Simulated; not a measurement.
Computed results, one entry a study.

### Lattice dynamics of ScAs (Fm-3m)

The structure is cubic, space group Fm-3m (No. 225). Conventional cell: a = 5.410 Å, b = 5.410 Å, c = 5.410 Å, α = 90.00°, β = 90.00°, γ = 90.00°. Sc has 6 As at 2.71 Å nearest. As has 6 Sc at 2.71 Å nearest. Farther neighbours are not listed.

```xyz
2
Lattice="0.0000 2.7051 2.7051 2.7051 0.0000 2.7051 2.7051 2.7051 0.0000" Properties=species:S:1:pos:R:3 pbc="T T T"
Sc    0.0000    0.0000    0.0000
As    2.7051    2.7051    2.7051
```

* method: DFT PBEsol, scalar-relativistic, plane waves, PAW; PAW set soft_1
* program: unnamed code
* settings of one run: cutoff 420 eV, 16×16×16 k-mesh, 4×4×4 q-mesh, Methfessel-Paxton occupations, smearing width 0.2 eV, PAW set soft 1
* cost: 4 runs, 10 min in all on 4 threads of Arm Neoverse V2, shared host (the runs of this entry)
* notes: With no gap, or one that is small against the smearing, the frequencies hang on the k mesh and the smearing, most of all near Kohn anomalies. The PAW files were made for PBE and serve the other functionals too. These are harmonic frequencies at zero temperature: anharmonic shifts, linewidths and thermal expansion are left out.
* space group after relaxation (within 0.01 Å): Fm-3m
* volume per atom: 19.8 Å³
* electronic character: no gap on this mesh
* highest optical mode at the zone centre (no LO-TO term): 249 cm⁻¹
* lowest optical zone-centre mode: 249 cm⁻¹
* lowest mode on the q mesh (acoustic modes at Γ apart): 76.2 cm⁻¹
* highest frequency on the path or at a solved wavevector: 284 cm⁻¹
* zero-point energy per atom: 35.2 meV
* heat capacity at 300 K: 23.2 J/(mol atoms K)
* vibrational entropy at 300 K: 29.7 J/(mol atoms K)
* Debye temperature (second moment): 368 K
* imaginary modes on the 4×4×4 q mesh: none

The structure is a minimum as far as tested: no mode is imaginary at the 8 irreducible wavevectors of the 4×4×4 mesh, and the softest away from the acoustic zeros lies at 76 cm⁻¹. The optical modes at Γ form one degenerate level at 249 cm⁻¹.

[Logs are printed without paths, hosts, clocks, repeated set-up lines and the standing remarks that a program may print on its own settings, such as how far it seeks lower states.]

[Hosts, paths, dates, database ids (printed as entryN), source tags and the programs' standing remarks are cut or masked in the printed files.]
